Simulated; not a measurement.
# Optical response of a layer of CoSI

A sheet has no bulk dielectric constant, so the results for CoSI are given per area.

Program: an electronic-structure code. Level of theory: DFT, PBE, plane-wave PAW, default files, scalar-relativistic, independent-particle optical response without local fields. Results are calculated unless marked as measured.

### Step 1. The structure

The cell holds 3 atoms: 1 I, 1 Co and 1 S. Cell: a = 3.550 Å, b = 3.550 Å, c = 29.125 Å, α = 90.0°, β = 90.0°, γ = 120.0°. It derives from CoSI. One layer cut from layered CoSI. Vacuum lies along c. The height across the vacuum is the one that the program set for its solve, not the one typed.

### Step 2. Relaxation

Spectra hang on bond lengths, so the cell is first brought to its minimum.

This step: DFT, PBE, plane-wave PAW, default files, scalar-relativistic, relaxation.

Input file input.yaml:

```yaml
crystal:
  lattice:
    - [3.55031808, 0.0, 0.0]
    - [-1.77696866, 3.07362016, 0.0]
    - [0.0, 0.0, 18.66226539]
  atoms:
    - { symbol: I, position: [0.33589816, 0.66410184, 0.4286725] }
    - { symbol: Co, position: [0.0, 0.0, 0.51529034], spin: 2.0 }
    - { symbol: S, position: [0.66656581, 0.33343419, 0.5713275] }
  periodic: [true, true, false]
magnetization:
  spin_polarized: true
kpoints:
  mp_grid: { grid: [9, 9, 1] }
scf:
  occupations: { method: fermi_dirac, width: 0.05 }
hamiltonian:
  xc: pbe
  pseudopotentials: { kind: paw }
output:
  forces: true
  stress: true
relax:
  f_tol: 0.02
  max_steps: 50
  cell: {}
```

Started as:

```console
dft run input.yaml --threads 4 --pin off --max-ram 8192MiB --backend cpu --events-out ev --progress --plain --runs-dir out
```

Numbers of over 12 decimals in the logs are rounded to 6 here.

Log:

```text
Warning: crystal.periodic: the lattice vector that does not repeat stood 0.000° off the slab's normal, 18.662 Å along it as the deck builds it. The run solves the slab on a vector along the normal, 29.125 Å long, with every atom where it was (on the deck's vector they left 16.00 Å outside them, and the widest stretch free of ions among them is 1.62 Å). A fractional position that the run reports is one of the run's ce [...]
crystal.periodic: the lattice vector that does not repeat stood 0.000° off the slab's normal, 18.662 Å along it as the deck builds it. The run solves the slab on a vector along the normal, 29.125 Å long, with every atom where it was (on the deck's vector they left 16.00 Å outside them, and the widest stretch free of ions among them is 1.62 Å). A fractional position that the run reports is one of the run's cell, which [...]
Engine: dft, x86_64-unknown-linux-gnu
Pseudopotentials: kind: paw
Pseudopotential: I, paw, valence charge 17, recommended cutoff 420 eV (normal), I.paw
Pseudopotential: Co, paw, valence charge 17, recommended cutoff 420 eV (normal), Co.paw
Pseudopotential: S, paw, valence charge 6, recommended cutoff 420 eV (normal), S.paw
Functional definition: PBE
  parameter kappa = 0.804
  parameter beta = 0.066725
  exchange = pbe_x(kappa = kappa, mu = beta*pi^2/3)
  correlation = pbe_c(beta = beta)
Crystal: 3 atoms, lattice volume = 317.816 Å³
Basis set: ecut = 420 eV, 6111 PW (Γ), exchange–correlation on 48×48×400 points (8 copies of the dense FFT grid, shifted against one another)
Bands: 26, of which v1, the nominal top of the filled ones, is band 20 counted from 1 (19 counted from 0)
Symmetry: 2 space group operations
Space group: Cm (ITA 8), of the structure as read, at distance tolerance 6.8e-5 Å
Magnetic group: BNS 8.32 (UNI 39), of the structure as read, at distance tolerance 6.8e-5 Å
k-points: 25 of 81 (time reversal used)
Non-local potential: I, projectors of the file, l = 0: 2, l = 1: 2, l = 2: 2, l = 3: 2
Non-local potential: Co, projectors of the file, l = 0: 3, l = 1: 2, l = 2: 3, l = 3: 1
Non-local potential: S, projectors of the file, l = 0: 2, l = 1: 2, l = 2: 2
PAW form: soft (Blöchl's): semilocal exchange-correlation on the pseudo side does not see the compensation charge
PAW one-centre angular grid: I, 590 points (default); XC on 64 Gauss nodes
PAW one-centre angular grid: Co, 590 points (default); XC on 64 Gauss nodes
PAW one-centre angular grid: S, 110 points (default); XC on 64 Gauss nodes
Initial density: superposition of atomic densities (neutral atoms: chi_scale 0, normalization atom)
Starting moments: Σ|m| = 2 μB on 1 of 3 sites
Initial wavefunctions: pseudopotential atomic-orbital guess
Functional: x = pbe(κ = 0.804, μ = 0.219515), c = pbe(β = 0.066725)
SCF iter   1: F=—  HF=-13540.221854 eV  |F-HF|=—  |Δ(HF+E_count)|=         —  Δρ=1.10e-2 (↑9.67e-3 ↓1.10e-2)  dr2=5.55e0  dr2_m=4.69e-2  M=1.734 μB ∫|m|=1.875 μB  β_m=0.30  ethr=3.10e-3  ⟨swp⟩=16.8  Hψ=11326  notcnv=0
Mixer restart at iter 1: flushing history
preconditioner: auto → LDOS  [metal: Δε(μ)=0.018 eV  Ē_g=9.232 eV  σ=0.050 eV  W_gap=0.09  n_scr=16 (ndim 8)  ℏωp=9.8 eV  f_vac=0.772  D(μ)=4.53/eV (n_scr^D=14)]
spin=Collinear: LDOS preconditioning applied to the charge; magnetization (m = ρ↑ − ρ↓) channel mixes plain (no charge-response kernel on spin).
SCF iter   2: F=—  HF=-13540.493285 eV  |F-HF|=—  |Δ(HF+E_count)|=   2.71e-1  Δρ=9.09e-3 (↑9.09e-3 ↓8.59e-3)  dr2=3.00e0  dr2_m=7.31e-2  M=1.644 μB ∫|m|=1.790 μB  β_m=0.64  ethr=3.10e-3  ⟨swp⟩=3.3  Hψ=2102  notcnv=0  defer=25
SCF iter   3: F=—  HF=-13540.952848 eV  |F-HF|=—  |Δ(HF+E_count)|=   4.60e-1  Δρ=1.06e-2 (↑1.06e-2 ↓7.98e-3)  dr2=2.47e-2  dr2_m=2.46e-1  M=1.148 μB ∫|m|=1.416 μB  β_m=0.82  ethr=3.10e-3  ⟨swp⟩=5.5  Hψ=3122  notcnv=0  defer=26
SCF iter   4: F=—  HF=-13541.547405 eV  |F-HF|=—  |Δ(HF+E_count)|=         —  Δρ=2.89e-2 (↑2.89e-2 ↓2.84e-2)  dr2=6.12e-2  dr2_m=2.37e0  M=0.136 μB ∫|m|=0.327 μB  β_m=1.00  ethr=6.18e-5  ⟨swp⟩=4.0  Hψ=3829  notcnv=0  defer=29  κ⁻¹=2.0e-3(r=2)
SCF iter   5: F=—  HF=-13541.345294 eV  |F-HF|=—  |Δ(HF+E_count)|=   2.02e-1  Δρ=7.72e-3 (↑7.72e-3 ↓1.34e-3)  dr2=2.20e-1  dr2_m=3.58e-2  M=0.077 μB ∫|m|=0.146 μB  β_m=0.82  ethr=1.25e-4  ⟨swp⟩=5.8  Hψ=3580  notcnv=0  defer=29
SCF iter   6: F=—  HF=-13541.355816 eV  |F-HF|=—  |Δ(HF+E_count)|=   1.05e-2  Δρ=4.38e-3 (↑4.38e-3 ↓2.56e-3)  dr2=1.28e-1  dr2_m=6.03e-3  M=0.015 μB ∫|m|=0.050 μB  β_m=0.67  ethr=1.25e-4  ⟨swp⟩=5.0  Hψ=3711  notcnv=0  defer=19
SCF iter   7: F=—  HF=-13541.318493 eV  |F-HF|=—  |Δ(HF+E_count)|=   3.73e-2  Δρ=1.77e-3 (↑8.65e-4 ↓1.77e-3)  dr2=1.97e-2  dr2_m=2.73e-3  M=0.013 μB ∫|m|=0.040 μB  β_m=0.60  ethr=1.25e-4  ⟨swp⟩=5.5  Hψ=3570  notcnv=0  defer=10
SCF iter   8: F=—  HF=-13541.317668 eV  |F-HF|=—  |Δ(HF+E_count)|=   8.25e-4  Δρ=5.45e-4 (↑3.25e-4 ↓5.45e-4)  dr2=5.63e-4  dr2_m=3.89e-4  M=0.016 μB ∫|m|=0.040 μB  β_m=0.80  ethr=4.93e-5  ⟨swp⟩=3.6  Hψ=2736  notcnv=0  defer=9
SCF iter   9: F=—  HF=-13541.319636 eV  |F-HF|=—  |Δ(HF+E_count)|=   1.97e-3  Δρ=9.06e-4 (↑9.06e-4 ↓5.34e-4)  dr2=8.12e-4  dr2_m=1.43e-3  M=0.009 μB ∫|m|=0.018 μB  β_m=0.80  ethr=1.41e-6  ⟨swp⟩=3.5  Hψ=3356  notcnv=0  defer=9
SCF iter  10: F=—  HF=-13541.319465 eV  |F-HF|=—  |Δ(HF+E_count)|=   1.71e-4  Δρ=2.42e-4 (↑2.42e-4 ↓1.76e-4)  dr2=6.56e-4  dr2_m=1.81e-5  M=0.002 μB ∫|m|=0.006 μB  β_m=0.66  ethr=1.41e-6  ⟨swp⟩=2.9  Hψ=2769  notcnv=0  defer=8
SCF iter  11: F=—  HF=-13541.319413 eV  |F-HF|=—  |Δ(HF+E_count)|=   5.20e-5  Δρ=1.54e-4 (↑5.39e-5 ↓1.54e-4)  dr2=4.36e-5  dr2_m=2.70e-5  M=0.002 μB ∫|m|=0.005 μB  β_m=0.64  ethr=1.41e-6  ⟨swp⟩=3.2  Hψ=2546  notcnv=0  defer=8
SCF iter  12: F=—  HF=-13541.319414 eV  |F-HF|=—  |Δ(HF+E_count)|=   1.19e-6  Δρ=4.23e-5 (↑4.23e-5 ↓3.02e-5)  dr2=1.24e-6  dr2_m=3.26e-6  M=0.000 μB ∫|m|=0.002 μB  β_m=0.79  ethr=1.09e-7  ⟨swp⟩=2.8  Hψ=2377  notcnv=0  defer=8
SCF iter  13: F=—  HF=-13541.319429 eV  |F-HF|=—  |Δ(HF+E_count)|=   1.49e-5  Δρ=8.93e-6 (↑8.93e-6 ↓4.36e-6)  dr2=2.30e-7  dr2_m=7.28e-8  M=-0.000 μB ∫|m|=0.001 μB  β_m=0.82  ethr=3.11e-9  ⟨swp⟩=3.5  Hψ=3187  notcnv=0  defer=8
SCF iter  14: F=—  HF=-13541.319430 eV  |F-HF|=—  |Δ(HF+E_count)|=   8.45e-7  Δρ=2.83e-6 (↑2.53e-6 ↓2.83e-6)  dr2=2.33e-8  dr2_m=1.73e-8  M=-0.000 μB ∫|m|=0.000 μB  β_m=0.83  ethr=5.75e-10  ⟨swp⟩=3.3  Hψ=2887  notcnv=0  defer=8
SCF iter  15: F=—  HF=-13541.319430 eV  |F-HF|=—  |Δ(HF+E_count)|=   5.24e-9  Δρ=1.75e-6 (↑1.75e-6 ↓1.59e-6)  dr2=8.75e-9  dr2_m=5.92e-9  M=-0.000 μB ∫|m|=0.000 μB  β_m=0.92  ethr=5.83e-11  ⟨swp⟩=3.6  Hψ=2980  notcnv=0  defer=8
[...]
SCF iter   8: F=-13541.324009 eV  HF=-13541.324009 eV  |F-HF|=8.27e-9  |Δ(HF+E_count)|=   5.31e-9  Δρ=3.61e-7 (↑3.61e-7 ↓2.37e-7)  dr2=5.87e-10  dr2_m=9.91e-11  M=-0.000 μB ∫|m|=0.000 μB  ethr=6.66e-12  ⟨swp⟩=2.5  Hψ=4566  notcnv=0
the starting moments were not kept: the SCF closed with an absolute magnetisation of 2.6e-5 μB, where they sum to 2 μB in size (1 site). That is at most 0.1 of that sum. Measured as dr2_m measures the in/out step, that magnetisation stands 5.0e-10 eV from none, at or under the dr2_threshold of 3.0e-7 eV: it is no larger than a step whose dr2_m would equal this threshold.
SCF 3 converged in 8 iterations: F = -13541.324009 eV  dr2 = 5.87e-10
relax step   3: F+E_penalty+E_count = -13541.32400890 eV  Δ(F+E_penalty+E_count) = -5.230e-4 eV  max|allowed force component| = 3.083e-2 eV/Å  Δτ_max = 0.0079 Å  P = -0.084 N/m  Ω = 314.479 Å³  energy of the carried Pulay correction = +1.628e-4 eV  fix = [c, alpha, beta]  reactions: c -0.000 N/m; alpha +0.000, beta -0.000 N/m/rad  (8 SCF iters, dr2 threshold 3.00e-7 eV, accepted)
[...]
relax step   4: F+E_penalty+E_count = -13541.32409545 eV  Δ(F+E_penalty+E_count) = -8.655e-5 eV  max|allowed force component| = 1.820e-2 eV/Å  Δτ_max = 0.0011 Å  P = -0.036 N/m  Ω = 314.225 Å³  energy of the carried Pulay correction = +1.752e-4 eV  fix = [c, alpha, beta]  reactions: c -0.000 N/m; alpha +0.000, beta -0.000 N/m/rad  (7 SCF iters, dr2 threshold 5.94e-8 eV, accepted)
Initial wavefunctions: pseudopotential atomic-orbital guess (no wavefunctions were taken with the density)
iter 1 solved again at ethr=2.38e-6 eV; its pass at ethr=3.10e-3 eV (dr2=9.52e-4 eV) is discarded
SCF iter   1: F=—  HF=-13541.323945 eV  |F-HF|=—  |Δ(HF+E_count)|=         —  Δρ=1.10e-5 (↑1.07e-5 ↓1.10e-5)  dr2=3.80e-7  dr2_m=8.37e-11  M=0.000 μB ∫|m|=0.000 μB  β_m=0.65  ethr=2.38e-6  ⟨swp⟩=4.5  Hψ=15736  notcnv=0
eigensolver tolerance schedule: the retry pair's looser diagonalisation over-reported the residual by 2501.19 of it (diagonalisation noise at an unbounded share of the residual, at the tolerance the schedule requests for it); recorded, not acted on — ethr = c·dr2/N_el stays at c = 1.0e-1
preconditioner: auto → LDOS  [metal: Δε(μ)=0.085 eV  Ē_g=8.800 eV  σ=0.050 eV  W_gap=0.35  n_scr=14 (ndim 8)  ℏωp=9.8 eV  f_vac=0.775  D(μ)=1.23/eV (n_scr^D=6)]
spin=Collinear: LDOS preconditioning applied to the charge; magnetization (m = ρ↑ − ρ↓) channel mixes plain (no charge-response kernel on spin).
SCF iter   2: F=—  HF=-13541.323912 eV  |F-HF|=—  |Δ(HF+E_count)|=   3.33e-5  Δρ=4.34e-6 (↑4.15e-6 ↓4.34e-6)  dr2=2.21e-7  dr2_m=4.16e-11  M=0.000 μB ∫|m|=0.000 μB  β_m=0.54  ethr=9.51e-10  ⟨swp⟩=5.2  Hψ=4105  notcnv=0
SCF iter   3: F=—  HF=-13541.323912 eV  |F-HF|=—  |Δ(HF+E_count)|=   5.37e-8  Δρ=2.50e-6 (↑2.36e-6 ↓2.50e-6)  dr2=4.97e-8  dr2_m=1.92e-11  M=0.000 μB ∫|m|=0.000 μB  β_m=0.61  ethr=5.53e-10  ⟨swp⟩=2.6  Hψ=1838  notcnv=0
SCF iter   4: F=—  HF=-13541.323912 eV  |F-HF|=—  |Δ(HF+E_count)|=   1.66e-7  Δρ=7.70e-7 (↑7.70e-7 ↓7.09e-7)  dr2=4.39e-9  dr2_m=5.75e-12  M=0.000 μB ∫|m|=0.000 μB  β_m=0.56  ethr=1.24e-10  ⟨swp⟩=3.6  Hψ=2597  notcnv=0
SCF iter   5: F=—  HF=-13541.323912 eV  |F-HF|=—  |Δ(HF+E_count)|=   1.04e-7  Δρ=2.73e-7 (↑2.40e-7 ↓2.73e-7)  dr2=1.15e-9  dr2_m=5.44e-12  M=0.000 μB ∫|m|=0.000 μB  β_m=0.64  ethr=1.10e-11  ⟨swp⟩=3.0  Hψ=2650  notcnv=0
SCF iter   6: F=—  HF=-13541.323912 eV  |F-HF|=—  |Δ(HF+E_count)|=   5.54e-8  Δρ=1.08e-7 (↑1.08e-7 ↓8.74e-8)  dr2=1.40e-10  dr2_m=1.23e-12  M=0.000 μB ∫|m|=0.000 μB  β_m=0.57  ethr=2.87e-12  ⟨swp⟩=3.3  Hψ=2301  notcnv=0
SCF iter   7: F=—  HF=-13541.323912 eV  |F-HF|=—  |Δ(HF+E_count)|=   1.01e-8  Δρ=4.28e-8 (↑4.28e-8 ↓2.80e-8)  dr2=9.05e-12  dr2_m=1.07e-12  M=0.000 μB ∫|m|=0.000 μB  β_m=0.78  ethr=1.00e-12  ⟨swp⟩=2.4  Hψ=2060  notcnv=0
SCF iter   8: F=—  HF=-13541.323912 eV  |F-HF|=—  |Δ(HF+E_count)|=  8.60e-10  Δρ=4.46e-8 (↑4.46e-8 ↓2.93e-8)  dr2=1.32e-11  dr2_m=2.56e-13  M=-0.000 μB ∫|m|=0.000 μB  β_m=0.56  ethr=1.00e-12  ⟨swp⟩=2.2  Hψ=1653  notcnv=0
SCF iter   9: F=-13541.323912 eV  HF=-13541.323912 eV  |F-HF|=3.71e-10  |Δ(HF+E_count)|=  1.58e-10  Δρ=1.18e-8 (↑1.18e-8 ↓1.04e-8)  dr2=1.71e-12  dr2_m=1.66e-14  M=0.000 μB ∫|m|=0.000 μB  ethr=1.00e-12  ⟨swp⟩=7.2  Hψ=7335  notcnv=0
the starting moments were not kept: the SCF closed with an absolute magnetisation of 5.0e-7 μB, where they sum to 2 μB in size (1 site). That is at most 0.1 of that sum. Measured as dr2_m measures the in/out step, that magnetisation stands 1.4e-13 eV from none, at or under the dr2_threshold of 1.9e-11 eV: it is no larger than a step whose dr2_m would equal this threshold.
SCF 5 converged in 9 iterations: F = -13541.323912 eV  dr2 = 1.71e-12
relax step   5: F+E_penalty+E_count = -13541.32391235 eV  Δ(F+E_penalty+E_count) = +1.831e-4 eV  max|allowed force component| = 1.822e-2 eV/Å  Δτ_max = 0.0000 Å  P = -0.036 N/m  Ω = 314.225 Å³  fix = [c, alpha, beta]  reactions: c -0.000 N/m; alpha +0.000, beta -0.000 N/m/rad  stress off target by 4.08e-2 N/m on what of the cell is left free  SCF on the basis re-selected at this cell (its energy is not comparable with the rows above)  (9 SCF iters)
basis re-selected at this cell: Δ(F+E_penalty+E_count) = +1.831e-4 eV, ΔP = -0.001 N/m vs the last step (what re-selecting the basis moved, of the pressure what is left beyond the Pulay correction that the steps carried, after the strain that the cell walked since its last selection, with what the two solves' SCF thresholds leave and, on support functions, any second-order correction that the steps lacked; it is no m [...]
SCF converged after 9 iterations
Magnetization: 0.0000 μB (20.0000 up, 20.0000 down)
Absolute magnetization: 0.0000 μB (∫|ρ↑−ρ↓|, with the PAW one-centre terms)
Spin contamination: 0.0000 ħ² per cell (⟨S²⟩ above its minimum at these occupations)
Per-site moments (μB) at R_I (Å): [(-8.260750467757736e-9, 1.079184), (2.0511941828994523e-7, 0.948860), (-1.35438847422536e-7, 0.948860)]
Free energy (F): -13541.323912 eV
Harris-Foulkes:  -13541.323912 eV  (|F-HF|=3.71e-10)
Internal energy: -13541.313118 eV  (E = F + TS)
E sigma→0 (E₀):  -13541.318515 eV
Entropy (-TS):   -0.010794 eV (-3.598 meV/atom)
Fermi energy:    -4.936301 eV
--- Per-component energies (eV) ---
  E_band       = -1299.556939
  E_kinetic    = 748.214987
  E_local      = -85888.944681  (includes V_loc(G=0)·N_el)
  E_nonlocal   = 395.076774
  E_hartree    = 42388.600646
  E_xc         = -382.969729
  E_vxc        = -419.663338  (∫ρ·V_xc dr)
  E_paw        = -6932.594408  (= ΣΔE_a)
  E_vpaw       = -911.442115  (= ΣTr[D̂ρ^β])
  E_aug_tail   = 0.000067  (compensation charges beyond the density's cutoff)
  E_ewald      = 36131.303225
  E_smearing   = -0.010794  (= −TS)
  E_closure    = -0.000000  (closes the sum)
  Σ components = -13541.323912   (vs F -13541.323912, Δ=0.00e0)
--- Forces (eV/Å), atoms counted from 1 ---
  atom   1  I      0.00001323    -0.00000763    -0.00777320
  atom   2  Co    -0.00196238     0.00113221     0.01822107
  atom   3  S      0.00194927    -0.00112465    -0.01044804
  max |Σ_I F_I| component: 1.70e-7 eV/Å
--- 2D stress c σ (N/m, compression-positive) ---
       -0.038544       0.003851       0.000000
        0.003851      -0.034090       0.000000
        0.000000       0.000000      -0.000000
  P = ½ c Tr σ = -0.0363 N/m
--- Relaxed structure (4 steps of the walk, 4 accepted, 1 SCFs on fresh bases) ---
  F+E_penalty+E_count = -13541.32391235 eV   max|allowed force component| = 1.822e-2 eV/Å   (the final SCF, on the basis selected at the relaxed cell)
  cell:  # Å, volume = 314.2249 Å³
    - [3.529738, 0.000799886, 0]
    - [-1.765976, 3.056204, 0]
    - [0, 0, 29.124531]
  atoms:
    - { symbol: I, position: [0.334160, 0.665840, 0.273880] }
    - { symbol: Co, position: [0.000850196, -0.000850196, 0.330213] }
    - { symbol: S, position: [0.667454, 0.332546, 0.366867] }
```

Wall time 1.9 min (4 threads of AMD EPYC 7R43, shared host); peak memory 0.85 GiB.

With the open boundary the program solves in a cell lengthened to 29.1 Å along the normal; volumes below are of that cell.

The steps of the relaxation:

| step | energy less that of the first step (eV) | largest force component (eV/Å) | volume (Å³) |
| --- | --- | --- | --- |
| 1 | 0.0000 | 0.1738 | 317.82 |
| 2 | -0.0041 | 0.1098 | 313.89 |
| 3 | -0.0046 | 0.0308 | 314.48 |
| 4 | -0.0047 | 0.0182 | 314.22 |
| 5* | -0.0045 | 0.0182 | 314.22 |

Relaxation steps marked * repeat the geometry before them on a plane-wave basis chosen anew for their cell, so energy and pressure can jump there.

Forces are held to the 2 operations that the run works with; a distortion that breaks them can't arise in this run.

| cell as run | before | after | change |
| --- | --- | --- | --- |
| a (Å) | 3.550 | 3.530 | -0.6 % |
| b (Å) | 3.550 | 3.530 | -0.6 % |
| γ (°) | 120.03 | 120.01 | -0.0 % |

The atoms that moved most (Å, along periodic axes as changes of fractional coordinates times the final cell, across vacuum about the mean position):

| atom | dx | dy | dz | length |
| --- | --- | --- | --- | --- |
| I1 | -0.009 | 0.005 | -0.023 | 0.026 |
| S3 | 0.005 | -0.003 | 0.023 | 0.023 |
| Co2 | 0.005 | -0.003 | 0.001 | 0.005 |

Final coordinates:

```xyz
3
Lattice="3.5297 0.0008 0.0000 -1.7660 3.0562 0.0000 0.0000 0.0000 29.1245" Properties=species:S:1:pos:R:3
I     0.0036    2.0352    7.9766
Co    0.0045   -0.0026    9.6173
S     1.7687    1.0169   10.6848
```

The relaxation ends with a largest force component of 0.018 eV/Å. The starting moments have collapsed: the run ends non-magnetic.

[end of part 1 of 2]

[Logs are printed without paths, hosts, clocks, repeated set-up lines and the standing remarks that a program may print on its own settings, such as how far it seeks lower states.]

[Hosts, paths, dates, database ids (printed as entryN), source tags and the programs' standing remarks are cut or masked in the printed files.]
